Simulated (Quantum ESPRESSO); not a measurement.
# Strain and the band edges of CaS (Oldhamite)

Aim: how do the band edges of CaS (Oldhamite) move and split under small strains?

Method: DFT PBE, scalar-relativistic, plane waves, GBRV ultrasoft pseudopotentials, in Quantum ESPRESSO 7.5.

The database entry behind the starting cell differs from later determinations by our own check (0.1 to 0.3 % short, probably kX units), so it need not match the best structure at ambient conditions.

### Step 1. The starting structure

Symmetry: Fm-3m, No. 225, cubic system. The conventional cell has a = 5.686 Å, b = 5.686 Å, c = 5.686 Å, α = 90.00°, β = 90.00°, γ = 90.00°. Nearest to Ca lie 6 S at 2.84 Å. Nearest to S lie 6 Ca at 2.84 Å. Farther neighbours and most contacts between anions are not listed.

Coordinates:

```cif
data_structure
_symmetry_space_group_name_H-M 'P 1'
_symmetry_Int_Tables_number 1
_cell_length_a 4.0206
_cell_length_b 4.0206
_cell_length_c 4.0206
_cell_angle_alpha 60.000
_cell_angle_beta 60.000
_cell_angle_gamma 60.000
_cell_volume 45.96
loop_
_atom_site_label
_atom_site_type_symbol
_atom_site_fract_x
_atom_site_fract_y
_atom_site_fract_z
_atom_site_occupancy
Ca1 Ca 0.00000 0.00000 0.00000 1
S2 S 0.50000 0.50000 0.50000 1
```

### Step 2. Ground state

The self-consistent density of the unstrained cell, on which its band runs build.

Input file scf.in:

```
&CONTROL
  calculation = 'scf'
  prefix      = 'x'
  outdir      = './tmp'
  pseudo_dir  = './pseudo'
  tprnfor     = .true.
  tstress     = .true.
/
&SYSTEM
  ibrav       = 0
  nat         = 2
  ntyp        = 2
  ecutwfc     = 40.0
  ecutrho     = 240.0
  occupations = 'fixed'
  nbnd        = 10
/
&ELECTRONS
  conv_thr         = 1.0d-12
  mixing_beta      = 0.7
  electron_maxstep = 100
/
ATOMIC_SPECIES
 Ca     40.0780  Ca.upf
 S      32.0600  S.upf
CELL_PARAMETERS angstrom
     0.000000000    2.843000000    2.843000000
     2.843000000    0.000000000    2.843000000
     2.843000000    2.843000000    0.000000000
ATOMIC_POSITIONS crystal
 Ca     0.000000000   0.000000000   0.000000000
 S      0.500000000   0.500000000   0.500000000
K_POINTS automatic
 8 8 8 0 0 0
```

Started as:

```console
$ OMP_NUM_THREADS=1 mpirun -n 4 pw.x -nk 4 -in scf.in > scf.out
```

What it wrote:

```text
Program PWSCF v.7.5

     This program is part of the open-source Quantum ESPRESSO suite
     for quantum simulation of materials; please cite
         "P. Giannozzi et al., J. Phys.:Condens. Matter 21 395502 (2009);
         "P. Giannozzi et al., J. Phys.:Condens. Matter 29 465901 (2017);
         "P. Giannozzi et al., J. Chem. Phys. 152 154105 (2020);
     in publications or presentations arising from this work. More details at

     Message from routine setup:
[...]
Total force =     0.000000     Total SCF correction =     0.000000

     Computing stress (Cartesian axis) and pressure

          total   stress  (Ry/bohr**3)                   (kbar)     P=        7.43
   0.00005053  -0.00000000  -0.00000000            7.43       -0.00       -0.00
  -0.00000000   0.00005053  -0.00000000           -0.00        7.43       -0.00
  -0.00000000  -0.00000000   0.00005053           -0.00       -0.00        7.43

     Writing all to output data dir ./tmp/x.save/ :
     XML data file, charge density, pseudopotentials, collected wavefunctions

   JOB DONE.
[key lines of the parts left out:]
!    total energy              =     -99.34188616 Ry
convergence has been achieved in  15 iterations
```

Wall time 3.9 s (4 MPI ranks of Arm Neoverse V2, shared host); peak memory 0.08 GiB.

This step gave:

```
free energy                  : -1351.6152 eV
energy per atom              : -675.8076 eV
volume per atom              : 22.98 Å³
pressure                     : 0.743 GPa
gap on the ground-state mesh : 2.355 eV
```

At this level the gap is 2.35 eV on the k-mesh of the self-consistent run, which can miss the band edges.

### Step 3. Curvature at the band edges

The curvature is taken from levels at small steps around each extremum, in 13 directions and at two step lengths.

Input file bands.in:

```
&CONTROL
  verbosity = 'high'
  calculation = 'bands'
  prefix      = 'x'
  outdir      = './tmp'
  pseudo_dir  = './pseudo'
/
&SYSTEM
  nbnd = 16
  ibrav       = 0
  nat         = 2
  ntyp        = 2
  ecutwfc     = 40.0
  ecutrho     = 240.0
  occupations = 'fixed'
/
&ELECTRONS
  diago_full_acc = .true.
  diago_thr_init = 1.0d-9
  conv_thr         = 1.0d-12
  mixing_beta      = 0.7
  electron_maxstep = 100
/
ATOMIC_SPECIES
 Ca     40.0780  Ca.upf
 S      32.0600  S.upf
CELL_PARAMETERS angstrom
     0.000000000    2.843000000    2.843000000
     2.843000000    0.000000000    2.843000000
     2.843000000    2.843000000    0.000000000
ATOMIC_POSITIONS crystal
 Ca     0.000000000   0.000000000   0.000000000
 S      0.500000000   0.500000000   0.500000000
K_POINTS crystal
 106
   0.000000000 -0.500000000 -0.500000000 1
   0.000000000 -0.481900900 -0.481900900 1
   0.018099100 -0.500000000 -0.481900900 1
   0.018099100 -0.481900900 -0.500000000 1
   0.012797996 -0.487202004 -0.474404007 1
  -0.012797996 -0.487202004 -0.500000000 1
   0.012797996 -0.474404007 -0.487202004 1
  -0.012797996 -0.500000000 -0.487202004 1
      [... 98 more points cut here ...]
```

Started as:

```console
$ OMP_NUM_THREADS=1 mpirun -n 4 pw.x -nk 4 -in bands.in > bands.out
```

What it wrote:

```text
[banner, memory and clock lines left out]
Program PWSCF v.7.5

     Atomic positions and unit cell read from directory:
     ./tmp/x.save/

     Message from routine setup:
     using ibrav=0 with symmetry is DISCOURAGED, use correct ibrav instead

     G-vector sticks info

     bravais-lattice index     =            0
     lattice parameter (alat)  =       7.5979  a.u.
     unit-cell volume          =     310.1396 (a.u.)^3
     number of atoms/cell      =            2
     number of atomic types    =            2
     number of electrons       =        16.00
[...]
k =-0.6815 0.0000-0.0000 (  1318 PWs)   bands (ev):

   -33.1101 -14.2245 -14.1498 -14.1498  -4.6295   3.7917   5.2701   5.2701
[...]
k =-0.7071 0.0256-0.0000 (  1316 PWs)   bands (ev):

[...]
k =-0.7071 0.0000 0.0256 (  1316 PWs)   bands (ev):

[...]
[... levels at further points cut ...]
          k = 0.0111-0.0111-0.0111 (  1363 PWs)   bands (ev):

   -33.1252 -14.1011 -14.1007 -14.1007  -5.2550   6.0650   6.0737   6.0737
    10.2448  10.2478  10.2478  10.2742  10.8439  10.8439  16.9473  19.1205

     XML data file, pseudopotentials, collected wavefunctions
```

The job ended after 5.3 s (4 MPI ranks; peak memory 0.09 GiB).

This step gave:

| Quantity | Value |
| --- | --- |
| gap | 2.355 eV |
| least direct gap at the extrema | 3.164 eV |

Principal masses from central differences at 0.008 and 0.03 1/Å; none where several bands meet, where no mass tensor could be fitted or where the gap at the point is too small for a parabola; 0.04 and 0.08 1/Å away from Γ, extrapolated to zero step, since the plane-wave count jumps with k. Band extrema:

| band | point | k1 | k2 | k3 | valleys in the zone | degeneracy | E - E_VBM (eV) | direct gap there (eV) | m1 (m_e) | m2 (m_e) | m3 (m_e) | DOS mass of one valley (m_e) | conductivity mass (m_e) | non-parabolicity (1/eV) |
| --- | --- | --- | --- | --- | --- | --- | --- | --- | --- | --- | --- | --- | --- | --- |
| conduction | X | 0 | -0.5 | -0.5 | 3 | 1 | 2.355 | 3.164 | 0.311 | 0.311 | 1.42 | 0.516 | 0.42 | - |
| valence | Γ | 0 | 0 | 0 | 1 | 3 | 0 | 4.166 | - | - | - | - | - | - |

The refined gap is 2.355 eV, within a few meV of the value on the ground-state mesh. The valence top is threefold here, which spin–orbit coupling would split.

### Step 4. Ground state of the strained cell: uniform, +1 %

Uniform scaling of the cell gives the volume potentials and the stiffness against it.

The cell differs from the one that the last finished run ended in (a 4.021 → 4.061 Å, b 4.021 → 4.061 Å, c 4.021 → 4.061 Å).

Changes to scf.in since step 2:

```diff
@@ -18,3 +18,3 @@
 &ELECTRONS
-  conv_thr         = 1.0d-12
+  conv_thr         = 1.0d-10
   mixing_beta      = 0.7
@@ -26,5 +26,5 @@
 CELL_PARAMETERS angstrom
-     0.000000000    2.843000000    2.843000000
-     2.843000000    0.000000000    2.843000000
-     2.843000000    2.843000000    0.000000000
+     0.000000000    2.871430000    2.871430000
+     2.871430000    0.000000000    2.871430000
+     2.871430000    2.871430000    0.000000000
 ATOMIC_POSITIONS crystal
@@ -33,2 +33,2 @@
 K_POINTS automatic
- 8 8 8 0 0 0
+ 6 6 6 0 0 0
```

Started as:

```console
$ OMP_NUM_THREADS=1 mpirun -n 4 pw.x -nk 4 -in scf.in > scf.out
```

What it wrote:

```text
[banner, memory and clock lines left out]
Program PWSCF v.7.5

     Message from routine setup:
     using ibrav=0 with symmetry is DISCOURAGED, use correct ibrav instead

     G-vector sticks info

     bravais-lattice index     =            0
     lattice parameter (alat)  =       7.6738  a.u.
     unit-cell volume          =     319.5371 (a.u.)^3
     number of atoms/cell      =            2
     number of atomic types    =            2
     number of electrons       =        16.00
[...]
atom    2 type  2   force =    -0.00000000   -0.00000000    0.00000000

     Total force =     0.000000     Total SCF correction =     0.000000

     Computing stress (Cartesian axis) and pressure

          total   stress  (Ry/bohr**3)                   (kbar)     P=       -9.40
  -0.00006391  -0.00000000  -0.00000000           -9.40       -0.00       -0.00
  -0.00000000  -0.00006391  -0.00000000           -0.00       -9.40       -0.00
  -0.00000000  -0.00000000  -0.00006391           -0.00       -0.00       -9.40

     XML data file, charge density, pseudopotentials, collected wavefunctions
[key lines of the parts left out:]
!    total energy              =     -99.34178046 Ry
convergence has been achieved in  11 iterations
```

Wall time 2.6 s (4 MPI ranks); peak memory 0.37 GiB; 9.9 s of CPU time.

The run ends at a pressure of -0.94 GPa.

### Step 5. Strained cell: uniform, +1 %

The levels at the band extrema in this cell.

Input file bands.in:

```
&CONTROL
  verbosity = 'high'
  calculation = 'bands'
  prefix      = 'x'
  outdir      = './tmp'
  pseudo_dir  = './pseudo'
/
&SYSTEM
  nbnd = 16
  ibrav       = 0
  nat         = 2
  ntyp        = 2
  ecutwfc     = 40.0
  ecutrho     = 240.0
  occupations = 'fixed'
/
&ELECTRONS
  diago_full_acc = .true.
  diago_thr_init = 1.0d-9
  conv_thr         = 1.0d-10
  mixing_beta      = 0.7
  electron_maxstep = 100
/
ATOMIC_SPECIES
 Ca     40.0780  Ca.upf
 S      32.0600  S.upf
CELL_PARAMETERS angstrom
     0.000000000    2.871430000    2.871430000
     2.871430000    0.000000000    2.871430000
     2.871430000    2.871430000    0.000000000
ATOMIC_POSITIONS crystal
 Ca     0.000000000   0.000000000   0.000000000
 S      0.500000000   0.500000000   0.500000000
K_POINTS crystal
 4
   0.000000000  0.500000000  0.500000000 1
   0.500000000  0.000000000  0.500000000 1
   0.500000000  0.500000000  0.000000000 1
   0.000000000  0.000000000  0.000000000 1
```

Started as:

```console
$ OMP_NUM_THREADS=1 mpirun -n 4 pw.x -nk 4 -in bands.in > bands.out
```

What it wrote:

```text
[banner, memory and clock lines left out]
Program PWSCF v.7.5

     Atomic positions and unit cell read from directory:
     ./tmp/x.save/

     Message from routine setup:
     using ibrav=0 with symmetry is DISCOURAGED, use correct ibrav instead

     G-vector sticks info

     bravais-lattice index     =            0
     lattice parameter (alat)  =       7.6738  a.u.
     unit-cell volume          =     319.5371 (a.u.)^3
     number of atoms/cell      =            2
     number of atomic types    =            2
     number of electrons       =        16.00
[...]
-33.5251 -14.6181 -14.5525 -14.5525  -4.8706   3.5486   4.9838   4.9838
     8.1901  11.3181  11.6660  12.4174  12.4516  12.4516  15.9394  17.3896

          k = 0.0000 0.7071 0.0000 (  1362 PWs)   bands (ev):

   -33.5251 -14.6181 -14.5525 -14.5525  -4.8706   3.5486   4.9838   4.9838
[...]
k = 0.0000 0.0000 0.7071 (  1362 PWs)   bands (ev):

[...]
k = 0.0000 0.0000 0.0000 (  1363 PWs)   bands (ev):

   -33.5380 -14.5090 -14.5090 -14.5090  -5.4662   5.7717   5.7717   5.7717
     9.7697   9.9386   9.9386   9.9386  10.5063  10.5063  16.5654  18.6200

     XML data file, pseudopotentials, collected wavefunctions
```

The job ended after 1.1 s (4 MPI ranks; peak memory 0.37 GiB; 4 s of CPU time).

From the highest filled level of the list; bands 1 to 8 are filled. Levels at the listed points:

| k1 | k2 | k3 | band 6 (eV) | band 7 (eV) | band 8 (eV) | band 9 (eV) | band 10 (eV) | band 11 (eV) |
| --- | --- | --- | --- | --- | --- | --- | --- | --- |
| 0 | 0.5 | 0.5 | -2.223 | -0.7879 | -0.7879 | 2.418 | 5.546 | 5.894 |
| 0.5 | 0 | 0.5 | -2.223 | -0.7879 | -0.7879 | 2.418 | 5.546 | 5.894 |
| 0.5 | 0.5 | 0 | -2.223 | -0.7879 | -0.7879 | 2.418 | 5.546 | 5.894 |
| 0 | 0 | 0 | 0 | 0 | 0 | 3.998 | 4.167 | 4.167 |

### Step 6. Ground state of the strained cell: uniform, -1 %

The opposite sign, so that central differences cancel the even orders.

The cell differs from the one that the last finished run ended in (a 4.061 → 3.980 Å, b 4.061 → 3.980 Å, c 4.061 → 3.980 Å).

Changes to scf.in since step 4:

```diff
@@ -26,5 +26,5 @@
 CELL_PARAMETERS angstrom
-     0.000000000    2.871430000    2.871430000
-     2.871430000    0.000000000    2.871430000
-     2.871430000    2.871430000    0.000000000
+     0.000000000    2.814570000    2.814570000
+     2.814570000    0.000000000    2.814570000
+     2.814570000    2.814570000    0.000000000
 ATOMIC_POSITIONS crystal
```

Started as:

```console
$ OMP_NUM_THREADS=1 mpirun -n 4 pw.x -nk 4 -in scf.in > scf.out
```

What it wrote:

```text
[banner, memory and clock lines left out]
Program PWSCF v.7.5

     Message from routine setup:
     using ibrav=0 with symmetry is DISCOURAGED, use correct ibrav instead

     G-vector sticks info

     bravais-lattice index     =            0
     lattice parameter (alat)  =       7.5219  a.u.
     unit-cell volume          =     300.9281 (a.u.)^3
     number of atoms/cell      =            2
     number of atomic types    =            2
     number of electrons       =        16.00
[...]
atom    2 type  2   force =    -0.00000000   -0.00000000    0.00000000

     Total force =     0.000000     Total SCF correction =     0.000000

     Computing stress (Cartesian axis) and pressure

          total   stress  (Ry/bohr**3)                   (kbar)     P=       26.79
   0.00018212  -0.00000000  -0.00000000           26.79       -0.00       -0.00
   0.00000000   0.00018212   0.00000000            0.00       26.79        0.00
  -0.00000000   0.00000000   0.00018212           -0.00        0.00       26.79

     XML data file, charge density, pseudopotentials, collected wavefunctions
[key lines of the parts left out:]
!    total energy              =     -99.34078565 Ry
convergence has been achieved in  11 iterations
```

It took 2.5 s on 4 MPI ranks; peak memory 0.37 GiB; 9.8 s of CPU time.

The run ends at a pressure of 2.68 GPa.

### Step 7. Strained cell: uniform, -1 %

Changes to bands.in since step 5:

```diff
@@ -27,5 +27,5 @@
 CELL_PARAMETERS angstrom
-     0.000000000    2.871430000    2.871430000
-     2.871430000    0.000000000    2.871430000
-     2.871430000    2.871430000    0.000000000
+     0.000000000    2.814570000    2.814570000
+     2.814570000    0.000000000    2.814570000
+     2.814570000    2.814570000    0.000000000
 ATOMIC_POSITIONS crystal
```

Started as:

```console
$ OMP_NUM_THREADS=1 mpirun -n 4 pw.x -nk 4 -in bands.in > bands.out
```

What it wrote:

```text
[banner, memory and clock lines left out]
Program PWSCF v.7.5

     Atomic positions and unit cell read from directory:
     ./tmp/x.save/

     Message from routine setup:
     using ibrav=0 with symmetry is DISCOURAGED, use correct ibrav instead

     G-vector sticks info

     bravais-lattice index     =            0
     lattice parameter (alat)  =       7.5219  a.u.
     unit-cell volume          =     300.9281 (a.u.)^3
     number of atoms/cell      =            2
     number of atomic types    =            2
     number of electrons       =        16.00
[...]
-32.6835 -13.8223 -13.7370 -13.7370  -4.3761   4.0527   5.5688   5.5688
     8.6816  12.0616  12.5951  13.3228  13.3228  13.3468  17.0179  18.4634

          k = 0.0000 0.7071 0.0000 (  1298 PWs)   bands (ev):

   -32.6835 -13.8223 -13.7370 -13.7370  -4.3761   4.0527   5.5688   5.5688
[...]
k = 0.0000 0.0000 0.7071 (  1298 PWs)   bands (ev):

[...]
k = 0.0000 0.0000 0.0000 (  1243 PWs)   bands (ev):

   -32.7014 -13.6811 -13.6811 -13.6811  -5.0371   6.3988   6.3988   6.3988
    10.5573  10.5573  10.5573  10.7751  11.1772  11.1772  17.3312  19.6546

     XML data file, pseudopotentials, collected wavefunctions
```

The job ended after 1.1 s (4 MPI ranks; peak memory 0.37 GiB; 4 s of CPU time).

From the highest filled level of the list; bands 1 to 8 are filled. Levels at the listed points:

| k1 | k2 | k3 | band 6 (eV) | band 7 (eV) | band 8 (eV) | band 9 (eV) | band 10 (eV) | band 11 (eV) |
| --- | --- | --- | --- | --- | --- | --- | --- | --- |
| 0 | 0.5 | 0.5 | -2.346 | -0.83 | -0.83 | 2.283 | 5.663 | 6.196 |
| 0.5 | 0 | 0.5 | -2.346 | -0.83 | -0.83 | 2.283 | 5.663 | 6.196 |
| 0.5 | 0.5 | 0 | -2.346 | -0.83 | -0.83 | 2.283 | 5.663 | 6.196 |
| 0 | 0 | 0 | 0 | 0 | 0 | 4.159 | 4.159 | 4.159 |

### Step 8. Ground state of the strained cell: along z, +1 %

A stretch along z lowers the symmetry: it can split degenerate edges and shift valleys on the z axis against those on x and y.

The cell differs from the one that the last finished run ended in (a 3.980 → 4.041 Å, b 3.980 → 4.041 Å, c 3.980 → 4.021 Å, γ 60.0 → 59.7°).

Changes to scf.in since step 6:

```diff
@@ -26,5 +26,5 @@
 CELL_PARAMETERS angstrom
-     0.000000000    2.814570000    2.814570000
-     2.814570000    0.000000000    2.814570000
-     2.814570000    2.814570000    0.000000000
+     0.000000000    2.843000000    2.871430000
+     2.843000000    0.000000000    2.871430000
+     2.843000000    2.843000000    0.000000000
 ATOMIC_POSITIONS crystal
```

Started as:

```console
$ OMP_NUM_THREADS=1 mpirun -n 4 pw.x -nk 4 -in scf.in > scf.out
```

What it wrote:

```text
[banner, memory and clock lines left out]
Program PWSCF v.7.5

     Message from routine setup:
     using ibrav=0 with symmetry is DISCOURAGED, use correct ibrav instead

     G-vector sticks info

     bravais-lattice index     =            0
     lattice parameter (alat)  =       7.6359  a.u.
     unit-cell volume          =     313.2410 (a.u.)^3
     number of atoms/cell      =            2
     number of atomic types    =            2
     number of electrons       =        16.00
[...]
atom    2 type  2   force =     0.00000000    0.00000000    0.00000000

     Total force =     0.000000     Total SCF correction =     0.000000

     Computing stress (Cartesian axis) and pressure

          total   stress  (Ry/bohr**3)                   (kbar)     P=        1.77
   0.00003443   0.00000000   0.00000000            5.06        0.00        0.00
   0.00000000   0.00003443  -0.00000000            0.00        5.06       -0.00
  -0.00000000  -0.00000000  -0.00003269           -0.00       -0.00       -4.81

     XML data file, charge density, pseudopotentials, collected wavefunctions
[key lines of the parts left out:]
!    total energy              =     -99.34187706 Ry
convergence has been achieved in  11 iterations
```

Elapsed: 3.3 s, on 4 MPI ranks; peak memory 0.37 GiB.

The run ends at a pressure of 0.18 GPa.

### Step 9. Strained cell: along z, +1 %

Changes to bands.in since step 7:

```diff
@@ -27,5 +27,5 @@
 CELL_PARAMETERS angstrom
-     0.000000000    2.814570000    2.814570000
-     2.814570000    0.000000000    2.814570000
-     2.814570000    2.814570000    0.000000000
+     0.000000000    2.843000000    2.871430000
+     2.843000000    0.000000000    2.871430000
+     2.843000000    2.843000000    0.000000000
 ATOMIC_POSITIONS crystal
```

Started as:

```console
$ OMP_NUM_THREADS=1 mpirun -n 4 pw.x -nk 4 -in bands.in > bands.out
```

What it wrote:

```text
[banner, memory and clock lines left out]
Program PWSCF v.7.5

     Atomic positions and unit cell read from directory:
     ./tmp/x.save/

     Message from routine setup:
     using ibrav=0 with symmetry is DISCOURAGED, use correct ibrav instead

     G-vector sticks info

     bravais-lattice index     =            0
     lattice parameter (alat)  =       7.6359  a.u.
     unit-cell volume          =     313.2410 (a.u.)^3
     number of atoms/cell      =            2
     number of atomic types    =            2
     number of electrons       =        16.00
[...]
-33.2488 -14.3558 -14.2861 -14.2859  -4.7065   3.7222   5.1541   5.1705
     8.3497  11.5667  11.9683  12.7130  12.7256  12.7570  16.3006  17.7192

          k = 0.0000 0.7107 0.0000 (  1342 PWs)   bands (ev):

   -33.2488 -14.3558 -14.2861 -14.2859  -4.7065   3.7222   5.1541   5.1705
[...]
k = 0.0000 0.0000 0.7036 (  1330 PWs)   bands (ev):

[...]
k = 0.0000 0.0000 0.0000 (  1363 PWs)   bands (ev):

   -33.2634 -14.2396 -14.2363 -14.2363  -5.3271   5.9706   5.9772   5.9772
    10.0863  10.0947  10.1654  10.1654  10.7196  10.7429  16.8166  18.9360

     XML data file, pseudopotentials, collected wavefunctions
```

Wall time 1.1 s (4 MPI ranks); peak memory 0.37 GiB; 4.1 s of CPU time.

From the highest filled level of the list; bands 1 to 8 are filled. Levels at the listed points:

| k1 | k2 | k3 | band 6 (eV) | band 7 (eV) | band 8 (eV) | band 9 (eV) | band 10 (eV) | band 11 (eV) |
| --- | --- | --- | --- | --- | --- | --- | --- | --- |
| 0 | 0.5 | 0.5 | -2.255 | -0.8231 | -0.8067 | 2.373 | 5.59 | 5.991 |
| 0.5 | 0 | 0.5 | -2.255 | -0.8231 | -0.8067 | 2.373 | 5.59 | 5.991 |
| 0.5 | 0.5 | 0 | -2.288 | -0.7823 | -0.7823 | 2.378 | 5.567 | 6.005 |
| 0 | 0 | 0 | -0.0065 | 0 | 0 | 4.109 | 4.117 | 4.188 |

(Continued in part 2 of 2.)

[Launcher and loader lines and one remark on files are left out of these logs.]

[Logs are printed without paths, hosts, clocks, repeated set-up lines and the standing remarks that a program may print on its own settings, such as how far it seeks lower states.]

[Hosts, paths, dates, database ids (printed as entryN), source tags and the programs' standing remarks are cut or masked in the printed files.]
